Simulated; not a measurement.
Records of electronic-structure calculations. Some values are withheld and marked by numbers in brackets.

```cif
data_li2o
_symmetry_space_group_name_H-M 'Fm-3m'
_symmetry_Int_Tables_number 225
_cell_length_a 4.6261
_cell_length_b 4.6261
_cell_length_c 4.6261
_cell_angle_alpha 90.000
_cell_angle_beta 90.000
_cell_angle_gamma 90.000
_cell_volume 99.00
loop_
_atom_site_label
_atom_site_type_symbol
_atom_site_symmetry_multiplicity
_atom_site_Wyckoff_symbol
_atom_site_fract_x
_atom_site_fract_y
_atom_site_fract_z
_atom_site_occupancy
Li1 Li 8 c 0.25000 0.75000 0.75000 1
O1 O 4 a 0.00000 0.00000 0.00000 1
_calc_subject 'Li2O (Fm-3m): from the cell to its phonons'
_calc_method 'DFT PBE, scalar-relativistic, plane waves, PAW'
_calc_program 'unnamed code'
_calc_settings_of_one_run 'cutoff 420 eV, 8×8×8 k-mesh, 4×4×4 q-mesh, fixed occupations'
_calc_cost '3 runs, 32 s in all on 4 threads of Arm Neoverse V2, shared host (the runs of this entry)'
_calc_notes 'The program’s warnings: phonon interpolation lacks quadrupole term. The program warns that the interpolation holds no quadrupole term, so branches close to Γ can be off in this crystal. These are harmonic frequencies at zero temperature: anharmonic shifts, linewidths and thermal expansion are left out.'
_calc_space_group_within_0p01_a 'Fm-3m'
_calc_volume_per_atom '8.25 Å³'
_calc_gap_on_the_k_mesh '4.98 eV'
_calc_highest_optical_mode_at_the_zone_centre_no_lo_to_term '519 cm⁻¹'
_calc_top_of_the_zone_centre_spectrum_with_the_field '[1]'
_calc_lowest_optical_zone_centre_mode '422 cm⁻¹'
_calc_mean_high_frequency_dielectric_constant '2.92'
_calc_mean_static_dielectric_constant '7.84'
_calc_largest_born_charge_third_of_the_trace '-1.81 e'
_calc_lowest_mode_on_the_q_mesh_acoustic_modes_at_gamma_apart '173 cm⁻¹'
_calc_highest_frequency_on_the_path_or_at_a_solved_wavevector '714 cm⁻¹'
_calc_zero_point_energy_per_atom '78 meV'
_calc_heat_capacity_at_300_k '17.8 J/(mol atoms K)'
_calc_vibrational_entropy_at_300_k '13.1 J/(mol atoms K)'
_calc_debye_temperature_second_moment '819 K'
_calc_imaginary_modes_on_the_4x4x4_q_mesh 'none'
```

Q: Give the missing entries.

[1] top of the zone-centre spectrum with the field (Li2O (Fm-3m)): 692 cm⁻¹. With the macroscopic field of the longitudinal modes the top of the zone-centre spectrum lies at 692 cm⁻¹, against 519 cm⁻¹ without it.

[Logs are printed without paths, hosts, clocks, repeated set-up lines and the standing remarks that a program may print on its own settings, such as how far it seeks lower states.]

[Hosts, paths, dates, database ids (printed as entryN), source tags and the programs' standing remarks are cut or masked in the printed files.]
